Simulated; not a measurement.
**Li_B (0) in a 54-atom cell of BP (F-43m)**

One charge state (0) of a substitutional impurity in BP (F-43m), run in a cell of 54 host atoms with 1 B taken out and 1 Li put in.

Calculated with an electronic-structure code; plane-wave PAW DFT, r2SCAN; relaxation and single points of a defect supercell.

## Step 1: The structure

The cell holds 54 atoms: 26 B, 27 P and 1 Li. Cell: a = 9.623 Å, b = 9.623 Å, c = 9.623 Å, α = 60.0°, β = 60.0°, γ = 60.0°. It derives from BP (space group F-43m). Nearest the centre at fractional (0.667, 0.333, 0.667): Li47 at 0.00 Å, P22 at 1.96 Å, P40 at 1.96 Å, P24 at 1.96 Å, P28 at 1.96 Å, B41 at 3.21 Å, B35 at 3.21 Å, B29 at 3.21 Å.

Screening for the image-charge correction: ε∞ = 9.31, ε0 = 9.42, computed on the host (DFPT, PBEsol, on the r2SCAN cell), and a cell off the functional's own equilibrium shifts the ionic part.

The cell's shortest repeat is 9.6 Å.

The total moment is held at 2 μB.

## Step 2: Relaxation, r2SCAN

Random displacements of about 0.05 Å break the site symmetry at the start, so that the relaxation can reach a distorted minimum if there is one. Forces are taken on a 2×2×2 shifted mesh. The moment is locked at 2 μB to get this spin state; other moments, where tried, are runs of their own.

q0_M2.relax/input.yaml reads:

```yaml
crystal:
  lattice:
    - [0.0, 6.80455623, 6.80455623]
    - [6.80455623, 0.0, 6.80455623]
    - [6.80455623, 6.80455623, 0.0]
  atoms:
    - { symbol: B, position: [0.0, 0.0, 0.0] }
    - { symbol: P, position: [0.25, 0.25, 0.25] }
    - { symbol: B, position: [0.0, 0.0, 0.33333333] }
    - { symbol: P, position: [0.25, 0.25, 0.58333333] }
    - { symbol: B, position: [0.0, 0.0, 0.66666667] }
    - { symbol: P, position: [0.25, 0.25, 0.91666667] }
    - { symbol: B, position: [0.0, 0.33333333, 0.0] }
    - { symbol: P, position: [0.25, 0.58333333, 0.25] }
    - { symbol: B, position: [0.0, 0.33333333, 0.33333333] }
    - { symbol: P, position: [0.25, 0.58333333, 0.58333333] }
    - { symbol: B, position: [0.0, 0.33333333, 0.66666667] }
    - { symbol: P, position: [0.25, 0.58333333, 0.91666667] }
    - { symbol: B, position: [0.0, 0.66666667, 0.0] }
    - { symbol: P, position: [0.25, 0.91666667, 0.25] }
    - { symbol: B, position: [0.0, 0.66666667, 0.33333333] }
    - { symbol: P, position: [0.25, 0.91666667, 0.58333333] }
    - { symbol: B, position: [0.0, 0.66666667, 0.66666667] }
    - { symbol: P, position: [0.25, 0.91666667, 0.91666667] }
    - { symbol: B, position: [0.33333333, 0.0, 0.0] }
    - { symbol: P, position: [0.58333333, 0.25, 0.25] }
    - { symbol: B, position: [0.33333333, 0.0, 0.33333333] }
    - { symbol: P, position: [0.58333333, 0.25, 0.58333333] }
    - { symbol: B, position: [0.33333333, 0.0, 0.66666667] }
    - { symbol: P, position: [0.58333333, 0.25, 0.91666667] }
    - { symbol: B, position: [0.33333333, 0.33333333, 0.0] }
    - { symbol: P, position: [0.58333333, 0.58333333, 0.25] }
    - { symbol: B, position: [0.33333333, 0.33333333, 0.33333333] }
    - { symbol: P, position: [0.58333333, 0.58333333, 0.58333333] }
    - { symbol: B, position: [0.33333333, 0.33333333, 0.66666667] }
    - { symbol: P, position: [0.58333333, 0.58333333, 0.91666667] }
    - { symbol: B, position: [0.33333333, 0.66666667, 0.0] }
    - { symbol: P, position: [0.58333333, 0.91666667, 0.25] }
    - { symbol: B, position: [0.33333333, 0.66666667, 0.33333333] }
    - { symbol: P, position: [0.58333333, 0.91666667, 0.58333333] }
    - { symbol: B, position: [0.33333333, 0.66666667, 0.66666667] }
    - { symbol: P, position: [0.58333333, 0.91666667, 0.91666667] }
    - { symbol: B, position: [0.66666667, 0.0, 0.0] }
    - { symbol: P, position: [0.91666667, 0.25, 0.25] }
    - { symbol: B, position: [0.66666667, 0.0, 0.33333333] }
    - { symbol: P, position: [0.91666667, 0.25, 0.58333333] }
    - { symbol: B, position: [0.66666667, 0.0, 0.66666667] }
    - { symbol: P, position: [0.91666667, 0.25, 0.91666667] }
    - { symbol: B, position: [0.66666667, 0.33333333, 0.0] }
    - { symbol: P, position: [0.91666667, 0.58333333, 0.25] }
    - { symbol: B, position: [0.66666667, 0.33333333, 0.33333333] }
    - { symbol: P, position: [0.91666667, 0.58333333, 0.58333333] }
    - { symbol: Li, position: [0.66666667, 0.33333333, 0.66666667] }
    - { symbol: P, position: [0.91666667, 0.58333333, 0.91666667] }
    - { symbol: B, position: [0.66666667, 0.66666667, 0.0] }
    - { symbol: P, position: [0.91666667, 0.91666667, 0.25] }
    - { symbol: B, position: [0.66666667, 0.66666667, 0.33333333] }
    - { symbol: P, position: [0.91666667, 0.91666667, 0.58333333] }
    - { symbol: B, position: [0.66666667, 0.66666667, 0.66666667] }
    - { symbol: P, position: [0.91666667, 0.91666667, 0.91666667] }
  host:
    repeats: [3, 3, 3]
    atoms:
      - { symbol: B, position: [0.0, 0.0, 0.0] }
      - { symbol: P, position: [0.75, 0.75, 0.75] }
basis:
  ecutwfc: 500
  xc_grid: 2
hamiltonian:
  xc: r2scan
  pseudopotentials: { kind: paw, paw: { folder: soft_1 } }
kpoints:
  mp_grid: { grid: [2, 2, 2], shift: [0.5, 0.5, 0.5] }
magnetization:
  spin_polarized: true
  initial_magnetization: 2
  spin_locking: { lock_magnetization: hard }
scf:
  occupations: { method: fixed }
  max_iter: 60
output:
  forces: true
  charged_corrections:
    epsilon: 9.31
    static_epsilon: 9.42
    defect_position: [0.666667, 0.333333, 0.666667]
relax:
  f_tol: 0.02
  max_steps: 80
  random_displacement: { amplitude: 0.05, seed: 629 }
checkpoint:
  write: "../q0_M2.relax.run"
  compress: false
  write_wavefunctions: true
  write_every: 100000
```

Run with:

```bash
$ dft run input.yaml --threads 4 --pin off --max-ram 7536MiB --backend cpu --events-out ev --progress --plain --runs-dir out
```

Numbers of over 12 decimals in the logs are rounded to 6 here.

Output:

```text
[... repeated set-up lines and file paths are left out, and long positions are rounded to six places ...]
Warning: This run holds its total moment fixed (magnetization.spin_locking.lock_magnetization: hard) and mixes its density by anderson or broyden (scf.mixing.algorithm, typed or taken by auto). [...]
Engine: dft, aarch64-unknown-linux-gnu
Pseudopotentials: kind: paw
Pseudopotential: B, paw, valence charge 3, recommended cutoff 500 eV (meta_gga), soft_1/B.paw
Pseudopotential: P, paw, valence charge 5, recommended cutoff 500 eV (meta_gga), soft_1/P.paw
Pseudopotential: Li, paw, valence charge 3, recommended cutoff 500 eV (meta_gga), soft_1/Li.paw
Functional definition: r2SCAN
  parameter k0 = 0.174
  parameter k1 = 0.065
  parameter a1 = 4.9479
  exchange = r2scan_x(k0 = k0, k1 = k1, a1 = a1)
  correlation = r2scan_c
Crystal: 54 atoms, lattice volume = 630.129 Å³
Basis set: ecut = 500 eV, 16049 PW (Γ), exchange–correlation on 144×144×144 points (8 copies of the dense FFT grid, shifted against one another)
Bands: 163, of which v1, the nominal top of the filled ones, is band 108 counted from 1 (107 counted from 0)
Symmetry: 1 space group operations
k-points: 4 of 8 (time reversal used)
Non-local potential: B, projectors of the file, l = 0: 2, l = 1: 2, l = 2: 1
Non-local potential: P, projectors of the file, l = 0: 2, l = 1: 2, l = 2: 1
Non-local potential: Li, projectors of the file, l = 0: 3, l = 1: 2, l = 2: 1
PAW form: soft (Blöchl's): semilocal exchange-correlation on the pseudo side does not see the compensation charge
PAW frozen core: B, regenerated for the run's functional (the file was generated under x = pbe(κ = 0.804, μ = 0.219515), c = pbe(β = 0.066725))
PAW frozen core: P, regenerated for the run's functional (the file was generated under x = pbe(κ = 0.804, μ = 0.219515), c = pbe(β = 0.066725))
PAW one-centre angular grid: B, 302 points (default); XC on 223 of its mesh's 2233 points in the sphere
PAW one-centre angular grid: P, 302 points (default); XC on 160 Gauss nodes
PAW one-centre angular grid: Li, 302 points (default); XC on 295 of its mesh's 2161 points in the sphere
Initial density: superposition of atomic densities (chi_scale 0.1, normalization cell, long waves kept (reshape's long-wave potential 0.08 eV rms))
Starting moments: Σ|m| = 2 μB on 54 of 54 sites
Initial wavefunctions: pseudopotential atomic-orbital guess
Functional: x = r2scan, c = r2scan; τ floored in thin density (d = 2e-4 eV/Å³)
SCF iter   1: F=—  HF=-24803.025100 eV  |F-HF|=—  |Δ(HF+E_count)|=         —  Δρ=4.24e-2 (↑4.24e-2 ↓4.06e-2)  dr2=5.35e1  dr2_τ=1.33e0  dr2_m=1.34e-2  M=2.000 μB ∫|m|=2.000 μB  β_m=1.20  ethr=3.10e-3  ⟨swp⟩=5.8  Hψ=4928  notcnv=0  defer=400
preconditioner: auto → Resta (q_TF=auto, 2.282 Å⁻¹)  ε∞=4.5  [insulator: Δε(μ)=0.147 eV  Ē_g=11.601 eV  n_scr=136 (ndim 8)  ℏωp=21.6 eV  f_vac=0.000  ε∞_Penn≈4.5]
spin=Collinear: Resta preconditioning applied to the charge; magnetization (m = ρ↑ − ρ↓) channel mixes plain (no charge-response kernel on spin).
SCF iter   2: F=—  HF=-24796.203117 eV  |F-HF|=—  |Δ(HF+E_count)|=    6.82e0  Δρ=2.90e-2 (↑2.90e-2 ↓2.87e-2)  dr2=2.33e1  dr2_τ=4.45e-2  dr2_m=6.63e-3  M=2.000 μB ∫|m|=2.085 μB  β_m=1.20  ethr=3.10e-3  ⟨swp⟩=2.6  Hψ=2032  notcnv=0  defer=416  κ⁻¹=1.0e0(r=1)
SCF iter   3: F=—  HF=-24792.905230 eV  |F-HF|=—  |Δ(HF+E_count)|=    3.30e0  Δρ=1.09e-2 (↑1.04e-2 ↓1.09e-2)  dr2=2.75e0  dr2_τ=1.02e-2  dr2_m=3.11e-3  M=2.000 μB ∫|m|=2.136 μB  β_m=1.20  ethr=3.10e-3  ⟨swp⟩=3.2  Hψ=1858  notcnv=0  defer=416  κ⁻¹=5.0e-2(r=2)
SCF iter   4: F=—  HF=-24792.786717 eV  |F-HF|=—  |Δ(HF+E_count)|=   1.19e-1  Δρ=5.91e-3 (↑5.91e-3 ↓5.74e-3)  dr2=9.24e-1  dr2_τ=2.84e-3  dr2_m=7.12e-4  M=2.000 μB ∫|m|=2.088 μB  β_m=1.20  ethr=1.27e-3  ⟨swp⟩=2.0  Hψ=1393  notcnv=0  defer=421  κ⁻¹=1.2e-2(r=3)
SCF iter   5: F=—  HF=-24792.754485 eV  |F-HF|=—  |Δ(HF+E_count)|=   3.22e-2  Δρ=1.50e-3 (↑1.35e-3 ↓1.50e-3)  dr2=7.49e-2  dr2_τ=4.20e-4  dr2_m=3.86e-4  M=2.000 μB ∫|m|=2.064 μB  β_m=1.20  ethr=4.28e-4  ⟨swp⟩=3.9  Hψ=1887  notcnv=0  defer=423  κ⁻¹=5.5e-4(r=4)
SCF iter   6: F=—  HF=-24792.758724 eV  |F-HF|=—  |Δ(HF+E_count)|=   4.24e-3  Δρ=9.35e-4 (↑9.35e-4 ↓9.30e-4)  dr2=1.84e-2  dr2_τ=1.03e-4  dr2_m=3.02e-4  M=2.000 μB ∫|m|=2.076 μB  β_m=1.20  ethr=3.47e-5  ⟨swp⟩=3.0  Hψ=1342  notcnv=0  defer=424  κ⁻¹=2.7e-4(r=5)
SCF iter   7: F=—  HF=-24792.762449 eV  |F-HF|=—  |Δ(HF+E_count)|=   3.73e-3  Δρ=4.14e-4 (↑4.01e-4 ↓4.14e-4)  dr2=1.96e-3  dr2_τ=5.46e-5  dr2_m=4.43e-5  M=2.000 μB ∫|m|=2.075 μB  β_m=1.20  ethr=8.53e-6  ⟨swp⟩=2.6  Hψ=1876  notcnv=0  defer=424  κ⁻¹=5.7e-5(r=6)
SCF iter   8: F=—  HF=-24792.763285 eV  |F-HF|=—  |Δ(HF+E_count)|=   8.35e-4  Δρ=2.63e-4 (↑2.61e-4 ↓2.63e-4)  dr2=8.36e-4  dr2_τ=2.44e-5  dr2_m=3.28e-6  M=2.000 μB ∫|m|=2.074 μB  β_m=1.20  ethr=9.08e-7  ⟨swp⟩=2.8  Hψ=2034  notcnv=0  defer=424  κ⁻¹=1.1e-5(r=7)
SCF iter   9: F=—  HF=-24792.763774 eV  |F-HF|=—  |Δ(HF+E_count)|=   4.89e-4  Δρ=5.21e-5 (↑4.59e-5 ↓5.21e-5)  dr2=3.11e-5  dr2_τ=5.80e-7  dr2_m=5.67e-6  M=2.000 μB ∫|m|=2.073 μB  β_m=1.20  ethr=3.87e-7  ⟨swp⟩=2.4  Hψ=1768  notcnv=0  defer=424  κ⁻¹=1.6e-6(r=8)
SCF iter  10: F=—  HF=-24792.763806 eV  |F-HF|=—  |Δ(HF+E_count)|=   3.22e-5  Δρ=1.65e-5 (↑1.60e-5 ↓1.65e-5)  dr2=5.98e-6  dr2_τ=1.47e-7  dr2_m=1.32e-7  M=2.000 μB ∫|m|=2.073 μB  β_m=1.20  ethr=4.63e-9  ⟨swp⟩=5.1  Hψ=4139  notcnv=0  κ⁻¹=2.9e-7(r=8)
SCF iter  11: F=-24792.763803 eV  HF=-24792.763804 eV  |F-HF|=1.21e-6  |Δ(HF+E_count)|=   1.78e-6  Δρ=7.63e-6 (↑7.34e-6 ↓7.63e-6)  dr2=1.15e-6  dr2_τ=5.95e-8  dr2_m=2.26e-8  M=2.000 μB ∫|m|=2.074 μB  ethr=2.77e-9  ⟨swp⟩=4.0  Hψ=3372  notcnv=0
SCF 1 converged in 11 iterations: F = -24792.763803 eV  dr2 = 1.15e-6
  greatest PAW one-centre occupation: 1.000 electrons in one spin orbital (limit 2), on the Li atom at site 46 (counted from 0), in its partial waves of l = 0
relax step   1: F+E_penalty+E_count = -24792.76380303 eV  Δ(F+E_penalty+E_count) = +0.000e0 eV  max|allowed force component| = 2.832e0 eV/Å  Δτ_max = 0.0000 Å  (11 SCF iters, dr2 threshold 1.00e-5 eV, accepted)
[... the SCF cycles and remarks between the steps are left out from here to the last step ...]
relax step   2: F+E_penalty+E_count = -24794.64510372 eV  Δ(F+E_penalty+E_count) = -1.881e0 eV  max|allowed force component| = 1.579e0 eV/Å  Δτ_max = 0.1173 Å  (8 SCF iters, dr2 threshold 1.00e-4 eV, accepted)
relax step   3: F+E_penalty+E_count = -24795.18789407 eV  Δ(F+E_penalty+E_count) = -5.428e-1 eV  max|allowed force component| = 1.591e-1 eV/Å  Δτ_max = 0.1085 Å  (7 SCF iters, dr2 threshold 1.00e-4 eV, accepted)
relax step   4: F+E_penalty+E_count = -24795.19425941 eV  Δ(F+E_penalty+E_count) = -6.365e-3 eV  max|allowed force component| = 1.109e-1 eV/Å  Δτ_max = 0.0400 Å  (8 SCF iters, dr2 threshold 1.58e-6 eV, accepted)
relax step   5: F+E_penalty+E_count = -24795.19817105 eV  Δ(F+E_penalty+E_count) = -3.912e-3 eV  max|allowed force component| = 1.911e-2 eV/Å  Δτ_max = 0.0177 Å  (8 SCF iters, dr2 threshold 7.68e-7 eV, accepted)
iter 1 solved again at ethr=1.16e-11 eV; its pass at ethr=3.10e-3 eV (dr2=2.50e-8 eV) is discarded
SCF iter   1: F=—  HF=-24795.198171 eV  |F-HF|=—  |Δ(HF+E_count)|=         —  Δρ=1.31e-6 (↑1.31e-6 ↓1.25e-6)  dr2=2.51e-8  dr2_τ=2.74e-10  dr2_m=1.33e-9  M=2.000 μB ∫|m|=2.076 μB  β_m=1.20  ethr=1.16e-11  ⟨swp⟩=1.0  Hψ=3072  notcnv=0  defer=424
SCF iter   2: F=-24795.198171 eV  HF=-24795.198171 eV  |F-HF|=9.19e-9  |Δ(HF+E_count)|=   1.33e-8  Δρ=9.17e-7 (↑9.17e-7 ↓9.17e-7)  dr2=1.46e-8  dr2_τ=9.36e-11  dr2_m=1.18e-10  M=2.000 μB ∫|m|=2.076 μB  ethr=1.16e-11  ⟨swp⟩=2.0  Hψ=3479  notcnv=0
SCF 6 converged in 2 iterations: F = -24795.198171 eV  dr2 = 1.46e-8
relax step   6: F+E_penalty+E_count = -24795.19817106 eV  Δ(F+E_penalty+E_count) = -4.453e-9 eV  max|allowed force component| = 1.912e-2 eV/Å  Δτ_max = 0.0000 Å  (2 SCF iters, accepted)
NSCF: frozen V_eff on 4 k-points
the band table was solved once a step of the walk had ended and its energy, with any forces and stress, was formed, with the checks that follow a solve (7890 applications of the Hamiltonian). They found nothing against the state; [...]
iter 1 solved again at ethr=6.73e-12 eV; its pass at ethr=3.10e-3 eV (dr2=1.45e-8 eV) is discarded
SCF iter   1: F=—  HF=-24795.198171 eV  |F-HF|=—  |Δ(HF+E_count)|=         —  Δρ=9.18e-7 (↑9.17e-7 ↓9.18e-7)  dr2=1.46e-8  dr2_τ=9.37e-11  dr2_m=1.20e-10  M=2.000 μB ∫|m|=2.076 μB  β_m=1.20  ethr=6.73e-12  ⟨swp⟩=1.0  Hψ=3640  notcnv=0
SCF iter   2: F=-24795.198171 eV  HF=-24795.198171 eV  |F-HF|=5.57e-9  |Δ(HF+E_count)|=   5.03e-9  Δρ=6.93e-7 (↑6.92e-7 ↓6.93e-7)  dr2=8.50e-9  dr2_τ=5.25e-11  dr2_m=1.10e-11  M=2.000 μB ∫|m|=2.076 μB  ethr=6.73e-12  ⟨swp⟩=3.0  Hψ=2262  notcnv=0
SCF 7 converged in 2 iterations: F = -24795.198171 eV  dr2 = 8.50e-9
NSCF: frozen V_eff on 4 k-points
the band table was solved once a step of the walk had ended and its energy, with any forces and stress, was formed, with the checks that follow a solve (4912 applications of the Hamiltonian). They found nothing against the state; [...]
SCF converged after 2 iterations
Stability not checked: this state was not tested for a lower state beside it, because the mixer in use, unlike msr1, does not test its closes by its own steps (another_mixer; see scf.mixing.algorithm and scf.lower_state_search)
Magnetization: 2.0000 μB (109.0000 up, 107.0000 down)
Absolute magnetization: 2.0770 μB (∫|ρ↑−ρ↓|, with the PAW one-centre terms)
Spin contamination: 0.0085 ħ² per cell (⟨S²⟩ above its minimum at these occupations)
Per-site moments (μB) at R_I (Å): [(0.000464749, 0.809647), (0.027458, 0.803831), (0.000303568, 0.809438), [... 51 left out ...]
Free energy (F): -24795.198171 eV
Harris-Foulkes:  -24795.198171 eV  (|F-HF|=5.57e-9)
Internal energy: -24795.198171 eV  (E = F + TS)
E sigma→0 (E₀):  -24795.198171 eV
Fermi energy:    9.361505 (↑ 9.361505, ↓ 9.263355) eV
--- Per-component energies (eV) ---
  E_band       = 425.199471
  E_kinetic    = 3237.716062
  E_local      = -1756.653632  (includes V_loc(G=0)·N_el)
  E_nonlocal   = 1026.565065
  E_hartree    = 499.374011
  E_xc         = -2720.449045
  E_vxc        = -2917.928147  (∫ρ·V_xc dr)
  E_paw        = -17378.518615  (= ΣΔE_a)
  E_vpaw       = -295.701030  (= ΣTr[D̂ρ^β])
  E_aug_tail   = 0.000146  (compensation charges beyond the density's cutoff)
  E_vtau       = 132.452307  (kinetic-family band-sum trace: ∫τ·v_τ [+ j·A + Jᵃ·Aᵃ] dr)
  E_ewald      = -7700.299924
  E_core_change = -2.932238  (= ΣΔE_core)
  E_smearing   = -0.000000  (= −TS)
  E_closure    = -0.000000  (closes the sum)
  Σ components = -24795.198171   (vs F -24795.198171, Δ=0.00e0)
--- Forces (eV/Å), atoms counted from 1 ---
  atom   1  B      0.00294595     0.00307900     0.00571314
  atom   2  P      0.00164633    -0.00985551     0.00245316
  [... 19 atoms left out ...]
  atom  22  P      0.00869997     0.00922678     0.01286857
  [... 1 atom left out ...]
  atom  24  P      0.00452054     0.00704170     0.01613383
  atom  25  B     -0.00368338     0.00505164     0.00410067
  [... 2 atoms left out ...]
  atom  28  P      0.00715868     0.01563623     0.00971046
  atom  29  B      0.00928663    -0.00671145    -0.00163718
  [... 5 atoms left out ...]
  atom  35  B     -0.01135744     0.00742509    -0.00463657
  [... 4 atoms left out ...]
  atom  40  P      0.01906654     0.00044641     0.00561262
  atom  41  B     -0.00540098     0.00162729    -0.00494790
  [... 3 atoms left out ...]
  atom  45  B     -0.00041950     0.00028317     0.00668003
  [... 1 atom left out ...]
  atom  47  Li    -0.00475696    -0.00455724    -0.00504993
  [... 7 atoms left out ...]
  max |Σ_I F_I| component: 3.12e-3 eV/Å
--- Band table (eV; the first three rows and the last of 8) ---
  k-point 0 ↑: bands = ["-36.5645", "-7.0292", "-6.0146", "-5.3917", [... 155 left out ...] "15.6573", "15.6904", "15.6907", "15.8241"]
  k-point 1 ↑: bands = ["-36.5645", "-6.6954", "-6.3474", "-5.9930", [... 155 left out ...] "15.5359", "15.6859", "15.7437", "15.7582"]
  [... further k-points left out ...]
--- Relaxed structure (6 steps of the walk, 6 accepted, 0 SCFs on fresh bases) ---
  F+E_penalty+E_count = -24795.19817106 eV   max|allowed force component| = 1.912e-2 eV/Å
  atoms:
    - { symbol: B, position: [-0.000452, 0.000334, 0.000621] }
    - { symbol: P, position: [0.249359, 0.250601, 0.250343] }
    [... 19 atoms left out ...]
    - { symbol: P, position: [0.573218, 0.240521, 0.574264] }
    [... 1 atom left out ...]
    - { symbol: P, position: [0.575782, 0.243122, 0.939363] }
    - { symbol: B, position: [0.331194, 0.333720, 0.002323] }
    [... 2 atoms left out ...]
    - { symbol: P, position: [0.575809, 0.605569, 0.576857] }
    - { symbol: B, position: [0.330270, 0.333729, 0.667506] }
    [... 5 atoms left out ...]
    - { symbol: B, position: [0.331190, 0.668727, 0.667404] }
    [... 4 atoms left out ...]
    - { symbol: P, position: [0.938512, 0.243041, 0.576777] }
    - { symbol: B, position: [0.666451, -0.002451, 0.667515] }
    [... 3 atoms left out ...]
    - { symbol: B, position: [0.666430, 0.333759, 0.331260] }
    [... 1 atom left out ...]
    - { symbol: Li, position: [0.664247, 0.331271, 0.665064] }
    [... 7 atoms left out ...]
```

The job ended after 6.6 min (4 threads of Arm Neoverse V1, shared host; peak memory 3.6 GiB; 26 min of CPU time).

The steps of the relaxation:

```csv
step,energy less that of the first step (eV),largest force component (eV/Å)
1,0.0000,2.8322
2,-1.8813,1.5785
3,-2.4241,0.1591
4,-2.4305,0.1109
5,-2.4344,0.0191
6,-2.4344,0.0191
```

The atoms that moved most (Å, from the sites as typed, ahead of the random displacement, the mean shift of all atoms taken out):

```csv
atom,dx,dy,dz,length
P22,-0.131,-0.131,-0.131,0.228
P40,-0.097,0.103,0.103,0.175
P24,0.103,0.102,-0.096,0.174
P28,0.102,-0.096,0.102,0.173
Li47,-0.030,-0.028,-0.029,0.050
B45,-0.016,-0.016,0.003,0.023
B41,-0.016,0.004,-0.016,0.023
B29,0.003,-0.016,-0.016,0.023
```

The largest force component ends at 0.0191 eV/Å, within the tolerance of 0.02 eV/Å. The energy fell by 2.43 eV, counted from the randomly displaced start.

Neighbours of Li47 at the end:

```csv
atom,distance (Å)
P22,2.142
P40,2.156
P28,2.156
P24,2.156
B41,3.189
B45,3.190
B29,3.190
B5,3.224
B9,3.224
B37,3.225
B51,3.225
B25,3.226
B35,3.227
B11,3.266
B43,3.267
B53,3.268
```

[end of part 1 of 2]

[Logs are printed without paths, hosts, clocks, repeated set-up lines and the standing remarks that a program may print on its own settings, such as how far it seeks lower states.]

[Hosts, paths, dates, database ids (printed as entryN), source tags and the programs' standing remarks are cut or masked in the printed files.]

[A defect's name tells the site on which it was built; relaxed atoms can leave that site.]

[For some hosts the program warned that the k-mesh of the response run may be too coarse for force constants and the static dielectric constant; such warnings are not shown here.]
